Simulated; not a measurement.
**The substitutional impurity Ni_Al in Al2O3 (R-3c) at charge +1**

Aim: the structure, spin and electronic states of Ni_Al in Al2O3 (R-3c) with charge +1. The model is a cell of 80 host atoms with 1 Al taken out and 1 Ni put in.

Method: plane-wave PAW DFT, PBEsol; relaxation and single points of a defect supercell at fixed charge in a uniform background.

### 1. Starting point

The cell holds 80 atoms: 31 Al, 1 Ni and 48 O. Cell: a = 10.278 Å, b = 10.278 Å, c = 10.278 Å, α = 55.3°, β = 55.3°, γ = 55.3°. It derives from Al2O3 (space group R-3c). Nearest the centre at fractional (0.426, 0.426, 0.426): Ni2 at 0.00 Å, O49 at 1.86 Å, O20 at 1.86 Å, O26 at 1.86 Å, O47 at 1.97 Å, O25 at 1.97 Å, O18 at 1.97 Å, Al1 at 2.66 Å. The cell carries charge +1.

Known beforehand: the electronic dielectric constant, (3.29, 3.29, 3.26), and the static one, (9.66, 9.66, 11.75), from a response run on this crystal (DFPT, PBEsol) at that run's own cell.

The cell's shortest repeat is 9.5 Å.

The total moment is held at 4 μB.

### 2. Relaxation, PBEsol

Each atom starts 0.05 Å or so off its site in a random direction: a symmetric start keeps its symmetry, and would miss off-centre moves and Jahn–Teller distortions. Forces are taken at one point at (¼, ¼, ¼). The cell holds 1 electron fewer than the neutral one, with a uniform background that keeps it neutral on the whole. The moment is locked at 4 μB to get this spin state; other moments, where tried, are runs of their own.

qp1_M4.relax/input.yaml reads:

```yaml
crystal:
  lattice:
    - [4.77330533, 2.75586912, 8.67524507]
    - [-4.77330533, 2.75586912, 8.67524507]
    - [0.0, -5.51173823, 8.67524507]
  atoms:
    - { symbol: Al, position: [0.3239766, 0.3239766, 0.3239766] }
    - { symbol: Ni, position: [0.4260234, 0.4260234, 0.4260234], spin: 4.0 }
    - { symbol: Al, position: [0.0739766, 0.0739766, 0.0739766] }
    - { symbol: Al, position: [0.1760234, 0.1760234, 0.1760234] }
    - { symbol: O, position: [0.22208415, 0.02791585, 0.375] }
    - { symbol: O, position: [0.47208415, 0.125, 0.27791585] }
    - { symbol: O, position: [0.02791585, 0.375, 0.22208415] }
    - { symbol: O, position: [0.375, 0.22208415, 0.02791585] }
    - { symbol: O, position: [0.125, 0.27791585, 0.47208415] }
    - { symbol: O, position: [0.27791585, 0.47208415, 0.125] }
    - { symbol: Al, position: [0.3239766, 0.3239766, 0.8239766] }
    - { symbol: Al, position: [0.4260234, 0.4260234, 0.9260234] }
    - { symbol: Al, position: [0.0739766, 0.0739766, 0.5739766] }
    - { symbol: Al, position: [0.1760234, 0.1760234, 0.6760234] }
    - { symbol: O, position: [0.22208415, 0.02791585, 0.875] }
    - { symbol: O, position: [0.47208415, 0.125, 0.77791585] }
    - { symbol: O, position: [0.02791585, 0.375, 0.72208415] }
    - { symbol: O, position: [0.375, 0.22208415, 0.52791585] }
    - { symbol: O, position: [0.125, 0.27791585, 0.97208415] }
    - { symbol: O, position: [0.27791585, 0.47208415, 0.625] }
    - { symbol: Al, position: [0.3239766, 0.8239766, 0.3239766] }
    - { symbol: Al, position: [0.4260234, 0.9260234, 0.4260234] }
    - { symbol: Al, position: [0.0739766, 0.5739766, 0.0739766] }
    - { symbol: Al, position: [0.1760234, 0.6760234, 0.1760234] }
    - { symbol: O, position: [0.22208415, 0.52791585, 0.375] }
    - { symbol: O, position: [0.47208415, 0.625, 0.27791585] }
    - { symbol: O, position: [0.02791585, 0.875, 0.22208415] }
    - { symbol: O, position: [0.375, 0.72208415, 0.02791585] }
    - { symbol: O, position: [0.125, 0.77791585, 0.47208415] }
    - { symbol: O, position: [0.27791585, 0.97208415, 0.125] }
    - { symbol: Al, position: [0.3239766, 0.8239766, 0.8239766] }
    - { symbol: Al, position: [0.4260234, 0.9260234, 0.9260234] }
    - { symbol: Al, position: [0.0739766, 0.5739766, 0.5739766] }
    - { symbol: Al, position: [0.1760234, 0.6760234, 0.6760234] }
    - { symbol: O, position: [0.22208415, 0.52791585, 0.875] }
    - { symbol: O, position: [0.47208415, 0.625, 0.77791585] }
    - { symbol: O, position: [0.02791585, 0.875, 0.72208415] }
    - { symbol: O, position: [0.375, 0.72208415, 0.52791585] }
    - { symbol: O, position: [0.125, 0.77791585, 0.97208415] }
    - { symbol: O, position: [0.27791585, 0.97208415, 0.625] }
    - { symbol: Al, position: [0.8239766, 0.3239766, 0.3239766] }
    - { symbol: Al, position: [0.9260234, 0.4260234, 0.4260234] }
    - { symbol: Al, position: [0.5739766, 0.0739766, 0.0739766] }
    - { symbol: Al, position: [0.6760234, 0.1760234, 0.1760234] }
    - { symbol: O, position: [0.72208415, 0.02791585, 0.375] }
    - { symbol: O, position: [0.97208415, 0.125, 0.27791585] }
    - { symbol: O, position: [0.52791585, 0.375, 0.22208415] }
    - { symbol: O, position: [0.875, 0.22208415, 0.02791585] }
    - { symbol: O, position: [0.625, 0.27791585, 0.47208415] }
    - { symbol: O, position: [0.77791585, 0.47208415, 0.125] }
    - { symbol: Al, position: [0.8239766, 0.3239766, 0.8239766] }
    - { symbol: Al, position: [0.9260234, 0.4260234, 0.9260234] }
    - { symbol: Al, position: [0.5739766, 0.0739766, 0.5739766] }
    - { symbol: Al, position: [0.6760234, 0.1760234, 0.6760234] }
    - { symbol: O, position: [0.72208415, 0.02791585, 0.875] }
    - { symbol: O, position: [0.97208415, 0.125, 0.77791585] }
    - { symbol: O, position: [0.52791585, 0.375, 0.72208415] }
    - { symbol: O, position: [0.875, 0.22208415, 0.52791585] }
    - { symbol: O, position: [0.625, 0.27791585, 0.97208415] }
    - { symbol: O, position: [0.77791585, 0.47208415, 0.625] }
    - { symbol: Al, position: [0.8239766, 0.8239766, 0.3239766] }
    - { symbol: Al, position: [0.9260234, 0.9260234, 0.4260234] }
    - { symbol: Al, position: [0.5739766, 0.5739766, 0.0739766] }
    - { symbol: Al, position: [0.6760234, 0.6760234, 0.1760234] }
    - { symbol: O, position: [0.72208415, 0.52791585, 0.375] }
    - { symbol: O, position: [0.97208415, 0.625, 0.27791585] }
    - { symbol: O, position: [0.52791585, 0.875, 0.22208415] }
    - { symbol: O, position: [0.875, 0.72208415, 0.02791585] }
    - { symbol: O, position: [0.625, 0.77791585, 0.47208415] }
    - { symbol: O, position: [0.77791585, 0.97208415, 0.125] }
    - { symbol: Al, position: [0.8239766, 0.8239766, 0.8239766] }
    - { symbol: Al, position: [0.9260234, 0.9260234, 0.9260234] }
    - { symbol: Al, position: [0.5739766, 0.5739766, 0.5739766] }
    - { symbol: Al, position: [0.6760234, 0.6760234, 0.6760234] }
    - { symbol: O, position: [0.72208415, 0.52791585, 0.875] }
    - { symbol: O, position: [0.97208415, 0.625, 0.77791585] }
    - { symbol: O, position: [0.52791585, 0.875, 0.72208415] }
    - { symbol: O, position: [0.875, 0.72208415, 0.52791585] }
    - { symbol: O, position: [0.625, 0.77791585, 0.97208415] }
    - { symbol: O, position: [0.77791585, 0.97208415, 0.625] }
  host:
    repeats: [2, 2, 2]
    atoms:
      - { symbol: Al, position: [0.6479532, 0.6479532, 0.6479532] }
      - { symbol: Al, position: [0.8520468, 0.8520468, 0.8520468] }
      # ... 8 more atoms of the perfect host
total_charge: 1
basis:
  ecutwfc: 420
  xc_grid: 2
hamiltonian:
  xc: pbesol
  pseudopotentials: { kind: paw, paw: { folder: soft_1 }, xc_functional: pbe }
kpoints:
  mp_grid: { grid: [1, 1, 1], shift: [0.25, 0.25, 0.25] }
magnetization:
  spin_polarized: true
  initial_magnetization: 4
  spin_locking: { lock_magnetization: hard }
scf:
  occupations: { method: fixed }
  max_iter: 80
output:
  forces: true
  charged_corrections:
    epsilon: [3.29, 3.29, 3.26]
    static_epsilon: [9.66, 9.66, 11.75]
    defect_position: [0.426023, 0.426023, 0.426023]
relax:
  f_tol: 0.02
  max_steps: 80
  random_displacement: { amplitude: 0.05, seed: 1794 }
checkpoint:
  write: "../qp1_M4.relax.run"
  compress: false
  write_wavefunctions: true
  write_every: 100000
```

Run with:

```sh
> dft run input.yaml --threads 4 --pin off --max-ram 15073MiB --backend cpu --events-out ev --progress --plain --runs-dir out
```

Numbers of over 12 decimals in the logs are rounded to 6 here.

The program printed:

```text
[... repeated set-up lines and file paths are left out, and long positions are rounded to six places ...]
Engine: dft, aarch64-unknown-linux-gnu
Pseudopotentials: kind: paw
Pseudopotential: Al, paw, valence charge 3, recommended cutoff 420 eV (normal), soft_1/Al.paw
Pseudopotential: Ni, paw, valence charge 18, recommended cutoff 420 eV (normal), soft_1/Ni.paw
Pseudopotential: O, paw, valence charge 6, recommended cutoff 420 eV (normal), soft_1/O.paw
Functional definition: PBEsol
  exchange = pbesol_x
  correlation = pbesol_c
Crystal: 80 atoms, lattice volume = 684.717 Å³
Basis set: ecut = 420 eV, 13355 PW (Γ), exchange–correlation on 144×144×144 points (8 copies of the dense FFT grid, shifted against one another)
Bands: 281, of which v1, the nominal top of the filled ones, is band 199 counted from 1 (198 counted from 0)
Symmetry: 1 space group operations
k-points: 1
Non-local potential: Al, projectors of the file, l = 0: 2, l = 1: 2, l = 2: 1
Non-local potential: Ni, projectors of the file, l = 0: 3, l = 1: 2, l = 2: 3, l = 3: 1
Non-local potential: O, projectors of the file, l = 0: 2, l = 1: 2, l = 2: 1
PAW form: soft (Blöchl's): semilocal exchange-correlation on the pseudo side does not see the compensation charge
PAW frozen core: Al, regenerated for the run's functional, and the local potential with it (the file was generated under x = pbe(κ = 0.804, μ = 0.219515), c = pbe(β = 0.066725))
PAW frozen core: Ni, regenerated for the run's functional, and the local potential with it (the file was generated under x = pbe(κ = 0.804, μ = 0.219515), c = pbe(β = 0.066725))
PAW frozen core: O, regenerated for the run's functional, and the local potential with it (the file was generated under x = pbe(κ = 0.804, μ = 0.219515), c = pbe(β = 0.066725))
PAW one-centre angular grid: Al, 110 points (default); XC on 64 Gauss nodes
PAW one-centre angular grid: Ni, 590 points (default); XC on 64 Gauss nodes
PAW one-centre angular grid: O, 110 points (default); XC on 64 Gauss nodes
Initial density: superposition of atomic densities (chi_scale 0.1, normalization cell, long waves kept (reshape's long-wave potential 0.53 eV rms))
Starting moments: Σ|m| = 4 μB on 1 of 80 sites
Initial wavefunctions: pseudopotential atomic-orbital guess
Functional: x = pbesol(κ = 0.804, μ = 0.123457), c = pbesol(β = 0.046)
SCF iter   1: F=—  HF=-49158.201797 eV  |F-HF|=—  |Δ(HF+E_count)|=         —  Δρ=1.50e-1 (↑6.12e-2 ↓1.50e-1)  dr2=2.30e2  dr2_m=3.30e1  M=4.000 μB ∫|m|=4.170 μB  β_m=0.30  ethr=3.10e-3  ⟨swp⟩=5.5  Hψ=1704  notcnv=0  defer=156
preconditioner: auto → Resta (q_TF=auto, 2.492 Å⁻¹)  ε∞=3.4  [insulator: Δε(μ)=0.032 eV  Ē_g=18.062 eV  n_scr=174 (ndim 8)  ℏωp=28.0 eV  f_vac=0.000  ε∞_Penn≈3.4]
spin=Collinear: Resta preconditioning applied to the charge; magnetization (m = ρ↑ − ρ↓) channel mixes plain (no charge-response kernel on spin).
SCF iter   2: F=—  HF=-49120.862127 eV  |F-HF|=—  |Δ(HF+E_count)|=    3.73e1  Δρ=6.15e-2 (↑4.11e-2 ↓6.15e-2)  dr2=5.49e1  dr2_m=1.36e0  M=4.000 μB ∫|m|=4.171 μB  β_m=0.28  ethr=3.10e-3  ⟨swp⟩=4.0  Hψ=1397  notcnv=0  defer=158
SCF iter   3: F=—  HF=-49115.231433 eV  |F-HF|=—  |Δ(HF+E_count)|=    5.63e0  Δρ=7.18e-2 (↑2.24e-2 ↓7.18e-2)  dr2=4.00e1  dr2_m=9.18e0  M=4.000 μB ∫|m|=4.047 μB  β_m=0.30  ethr=3.10e-3  ⟨swp⟩=3.0  Hψ=996  notcnv=0  defer=159
SCF iter   4: F=—  HF=-49111.963252 eV  |F-HF|=—  |Δ(HF+E_count)|=    3.27e0  Δρ=5.16e-2 (↑1.66e-2 ↓5.16e-2)  dr2=2.21e1  dr2_m=2.59e0  M=4.000 μB ∫|m|=4.161 μB  β_m=0.30  ethr=3.10e-3  ⟨swp⟩=2.5  Hψ=984  notcnv=0  defer=160
SCF iter   5: F=—  HF=-49110.477373 eV  |F-HF|=—  |Δ(HF+E_count)|=    1.49e0  Δρ=2.84e-2 (↑9.39e-3 ↓2.84e-2)  dr2=6.77e0  dr2_m=8.74e-1  M=4.000 μB ∫|m|=4.157 μB  β_m=0.49  ethr=3.10e-3  ⟨swp⟩=2.0  Hψ=781  notcnv=0  defer=160
SCF iter   6: F=—  HF=-49110.330828 eV  |F-HF|=—  |Δ(HF+E_count)|=   1.47e-1  Δρ=3.48e-2 (↑4.36e-3 ↓3.48e-2)  dr2=1.01e1  dr2_m=2.01e0  M=4.000 μB ∫|m|=4.130 μB  β_m=0.41  ethr=1.70e-3  ⟨swp⟩=2.0  Hψ=590  notcnv=0  defer=156
SCF iter   7: F=—  HF=-49110.212739 eV  |F-HF|=—  |Δ(HF+E_count)|=   1.18e-1  Δρ=1.32e-2 (↑2.24e-3 ↓1.32e-2)  dr2=7.28e-1  dr2_m=2.56e-1  M=4.000 μB ∫|m|=4.141 μB  β_m=0.31  ethr=1.70e-3  ⟨swp⟩=1.5  Hψ=580  notcnv=0  defer=158
SCF iter   8: F=—  HF=-49110.179626 eV  |F-HF|=—  |Δ(HF+E_count)|=   3.31e-2  Δρ=1.01e-2 (↑1.55e-3 ↓1.01e-2)  dr2=5.56e-1  dr2_m=1.48e-1  M=4.000 μB ∫|m|=4.140 μB  β_m=0.61  ethr=1.83e-4  ⟨swp⟩=1.5  Hψ=410  notcnv=0  defer=158
SCF iter   9: F=—  HF=-49110.170856 eV  |F-HF|=—  |Δ(HF+E_count)|=   8.77e-3  Δρ=8.99e-3 (↑8.65e-4 ↓8.99e-3)  dr2=2.96e-1  dr2_m=1.30e-1  M=4.000 μB ∫|m|=4.127 μB  β_m=0.45  ethr=1.40e-4  ⟨swp⟩=2.0  Hψ=412  notcnv=0  defer=160
SCF iter  10: F=—  HF=-49110.165686 eV  |F-HF|=—  |Δ(HF+E_count)|=   5.17e-3  Δρ=7.60e-3 (↑5.55e-4 ↓7.60e-3)  dr2=3.43e-1  dr2_m=9.17e-2  M=4.000 μB ∫|m|=4.126 μB  β_m=0.72  ethr=7.43e-5  ⟨swp⟩=1.5  Hψ=410  notcnv=0  defer=160
SCF iter  11: F=—  HF=-49110.194081 eV  |F-HF|=—  |Δ(HF+E_count)|=   2.84e-2  Δρ=1.16e-2 (↑8.11e-4 ↓1.16e-2)  dr2=8.58e-1  dr2_m=2.01e-1  M=4.000 μB ∫|m|=4.144 μB  β_m=0.48  ethr=7.43e-5  ⟨swp⟩=2.0  Hψ=611  notcnv=0  defer=160  recentre
[...]
relax step   4: F+E_penalty+E_count = -49112.06237292 eV  Δ(F+E_penalty+E_count) = -4.004e-1 eV  max|allowed force component| = 4.468e-1 eV/Å  Δτ_max = 0.1916 Å  (15 SCF iters, dr2 threshold 1.00e-4 eV, accepted)
relax step   5: F+E_penalty+E_count = -49112.08777252 eV  Δ(F+E_penalty+E_count) = -2.540e-2 eV  max|allowed force component| = 7.786e-2 eV/Å  Δτ_max = 0.0301 Å  (9 SCF iters, dr2 threshold 3.61e-5 eV, accepted)
relax step   6: F+E_penalty+E_count = -49112.09103488 eV  Δ(F+E_penalty+E_count) = -3.262e-3 eV  max|allowed force component| = 2.524e-2 eV/Å  Δτ_max = 0.0061 Å  (13 SCF iters, accepted)
relax step   7: F+E_penalty+E_count = -49112.09144506 eV  Δ(F+E_penalty+E_count) = -4.102e-4 eV  max|allowed force component| = 1.441e-2 eV/Å  Δτ_max = 0.0016 Å  (11 SCF iters, accepted)
relax step   8: F+E_penalty+E_count = -49112.09160098 eV  Δ(F+E_penalty+E_count) = -1.559e-4 eV  max|allowed force component| = 1.239e-2 eV/Å  Δτ_max = 0.0015 Å  (10 SCF iters, accepted)
relax step   9: F+E_penalty+E_count = -49112.09172828 eV  Δ(F+E_penalty+E_count) = -1.273e-4 eV  max|allowed force component| = 1.244e-2 eV/Å  Δτ_max = 0.0021 Å  (10 SCF iters, accepted)
relax step  10: F+E_penalty+E_count = -49112.09182689 eV  Δ(F+E_penalty+E_count) = -9.861e-5 eV  max|allowed force component| = 1.146e-2 eV/Å  Δτ_max = 0.0027 Å  (10 SCF iters, accepted)
[...]
relax step  11: F+E_penalty+E_count = -49112.09189125 eV  Δ(F+E_penalty+E_count) = -6.436e-5 eV  max|allowed force component| = 1.022e-2 eV/Å  Δτ_max = 0.0017 Å  (9 SCF iters, accepted)
NSCF: frozen V_eff on 1 k-points
the band table was solved once a step of the walk had ended and its energy, with any forces and stress, was formed, with the checks that follow a solve (2843 applications of the Hamiltonian). They found nothing against the state; [...]
SCF converged after 9 iterations
Stability checked in part: among states of this total moment the steps that led to this state did not find it unstable. No probe was made; neither looks for a lower state of another moment (fixed_total_moment; see scf.lower_state_search)
Magnetization: 4.0000 μB (201.0000 up, 197.0000 down)
Absolute magnetization: 4.1318 μB (∫|ρ↑−ρ↓|, with the PAW one-centre terms)
Spin contamination: 0.0055 ħ² per cell (⟨S²⟩ above its minimum at these occupations)
Per-site moments (μB) at R_I (Å): [(-0.00085877, 0.769673), (1.938713, 0.762631), (2.99752347587622e-5, 0.766542), [... 77 left out ...]
Free energy (F): -49112.091891 eV
Harris-Foulkes:  -49112.091891 eV  (|F-HF|=2.38e-8)
Internal energy: -49112.091891 eV  (E = F + TS)
E sigma→0 (E₀):  -49112.091891 eV
Fermi energy:    8.004355 (↑ 8.246520, ↓ 7.732103) eV
--- Per-component energies (eV) ---
  E_band       = -11.145130
  E_kinetic    = 9371.227423
  E_local      = -20910.585417  (includes V_loc(G=0)·N_el)
  E_nonlocal   = 2700.372465
  E_hartree    = 8566.350597
  E_xc         = -4738.902208
  E_vxc        = -5509.671273  (∫ρ·V_xc dr)
  E_paw        = -23330.808054  (= ΣΔE_a)
  E_vpaw       = -2795.226419  (= ΣTr[D̂ρ^β])
  E_aug_tail   = 0.038701  (compensation charges beyond the density's cutoff)
  E_ewald      = -20772.269818
  E_core_change = 2.484420  (= ΣΔE_core)
  E_smearing   = -0.000000  (= −TS)
  E_closure    = 0.000000  (closes the sum)
  E_deformation_potential = 18.628271  (in the stress; not in F)
  Σ components = -49112.091891   (vs F -49112.091891, Δ=0.00e0)
--- Forces (eV/Å), atoms counted from 1 ---
  atom   1  Al    -0.00015591    -0.00006407    -0.00332908
  atom   2  Ni    -0.00060985    -0.00869324     0.00193425
  [... 15 atoms left out ...]
  atom  18  O      0.00208458     0.00033745     0.00220877
  [... 1 atom left out ...]
  atom  20  O      0.00183868     0.00623242     0.00340597
  [... 4 atoms left out ...]
  atom  25  O     -0.00033234    -0.00035339     0.00207016
  atom  26  O      0.00125524     0.00309104     0.00085185
  [... 20 atoms left out ...]
  atom  47  O     -0.00128089     0.00143063     0.00162123
  [... 1 atom left out ...]
  atom  49  O     -0.00369101     0.00107510    -0.00341876
  [... 3 atoms left out ...]
  atom  53  Al     0.00176825     0.00125192    -0.00080718
  [... 9 atoms left out ...]
  atom  63  Al    -0.00227291    -0.00175143     0.00235790
  [... 17 atoms left out ...]
  max |Σ_I F_I| component: 5.24e-5 eV/Å
--- Charged-cell corrections in eV (Makov–Payne, q = +1.000 e, ε = [9.660, 9.660, 11.750]) ---
  F (periodic)     = -49112.091891  (uncorrected; the corrections below are reported, never added to it)
  E_corr1          = +0.228800  (monopole, q²α_M/2ε̄L, of the cell on which ε is isotropic)
  F Makov-Payne    = -49111.863092  (F + E_corr1; no measured alignment; for a localised charge, not one spread in a band: unchecked)
  no potential alignment in this run, which stands beside a crystal: run the host's input off dft write-host-input, and read the two finished runs by dft place-levels (neither reads a slab, a wire or a sheet, whose cell leaves a vacuum)
--- Band table (eV) ---
  k-point 0 ↑: bands = ["-97.3734", "-58.2431", "-57.6530", "-57.6079", [... 273 left out ...] "20.7532", "20.7645", "20.7756", "20.8322"]
  k-point 0 ↓: bands = ["-94.8316", "-55.5645", "-55.2747", "-55.2566", [... 273 left out ...] "20.7793", "20.7941", "20.8076", "20.8580"]
--- Relaxed structure (11 steps of the walk, 11 accepted, 0 SCFs on fresh bases) ---
  F+E_penalty+E_count = -49112.09189125 eV   max|allowed force component| = 1.022e-2 eV/Å
  atoms:
    - { symbol: Al, position: [0.323510, 0.324264, 0.324340] }
    - { symbol: Ni, position: [0.426137, 0.429704, 0.428506] }
    [... 15 atoms left out ...]
    - { symbol: O, position: [0.375320, 0.215972, 0.527731] }
    [... 1 atom left out ...]
    - { symbol: O, position: [0.275161, 0.469295, 0.628973] }
    [... 4 atoms left out ...]
    - { symbol: O, position: [0.215305, 0.528171, 0.376094] }
    - { symbol: O, position: [0.470264, 0.629645, 0.277026] }
    [... 20 atoms left out ...]
    - { symbol: O, position: [0.526876, 0.376161, 0.216156] }
    [... 1 atom left out ...]
    - { symbol: O, position: [0.629992, 0.274956, 0.469022] }
    [... 3 atoms left out ...]
    - { symbol: Al, position: [0.572568, 0.072257, 0.575762] }
    [... 9 atoms left out ...]
    - { symbol: Al, position: [0.574920, 0.573428, 0.071589] }
    [... 17 atoms left out ...]
```

Elapsed: 5.1 min, on 4 threads of Arm Neoverse V1, shared host; peak memory 2.4 GiB; 20 min of CPU time.

The steps of the relaxation:

```tsv
step	energy less that of the first step (eV)	largest force component (eV/Å)
1	0.0000	1.7238
2	-1.1104	1.1304
3	-1.5027	1.0506
4	-1.9031	0.4468
5	-1.9285	0.0779
6	-1.9318	0.0252
7	-1.9322	0.0144
8	-1.9323	0.0124
9	-1.9324	0.0124
10	-1.9325	0.0115
11	-1.9326	0.0102
```

The atoms that moved most (Å, from the sites as typed, ahead of the random displacement, the mean shift of all atoms taken out):

```tsv
atom	dx	dy	dz	length
O18	0.035	-0.011	-0.051	0.063
O47	-0.006	0.037	-0.050	0.062
O25	-0.029	-0.021	-0.046	0.059
Ni2	-0.013	0.000	0.055	0.057
O49	0.042	0.026	-0.008	0.050
Al34	-0.039	-0.015	0.027	0.050
Al11	0.023	-0.028	0.028	0.046
Al21	-0.036	-0.002	0.023	0.043
```

The largest force component ends at 0.0102 eV/Å, within the tolerance of 0.02 eV/Å. The energy fell by 1.93 eV, counted from the randomly displaced start.

Neighbours of Ni2 at the end:

```tsv
atom	distance (Å)
O20	1.849
O26	1.863
O49	1.882
O25	2.055
O47	2.070
O18	2.071
Al1	2.709
Al33	2.822
Al63	2.829
Al53	2.834
```

(Continued in part 2 of 2.)

[Logs are printed without paths, hosts, clocks, repeated set-up lines and the standing remarks that a program may print on its own settings, such as how far it seeks lower states.]

[Hosts, paths, dates, database ids (printed as entryN), source tags and the programs' standing remarks are cut or masked in the printed files.]

[A defect's name tells the site on which it was built; relaxed atoms can leave that site.]

[For some hosts the program warned that the k-mesh of the response run may be too coarse for force constants and the static dielectric constant; such warnings are not shown here.]
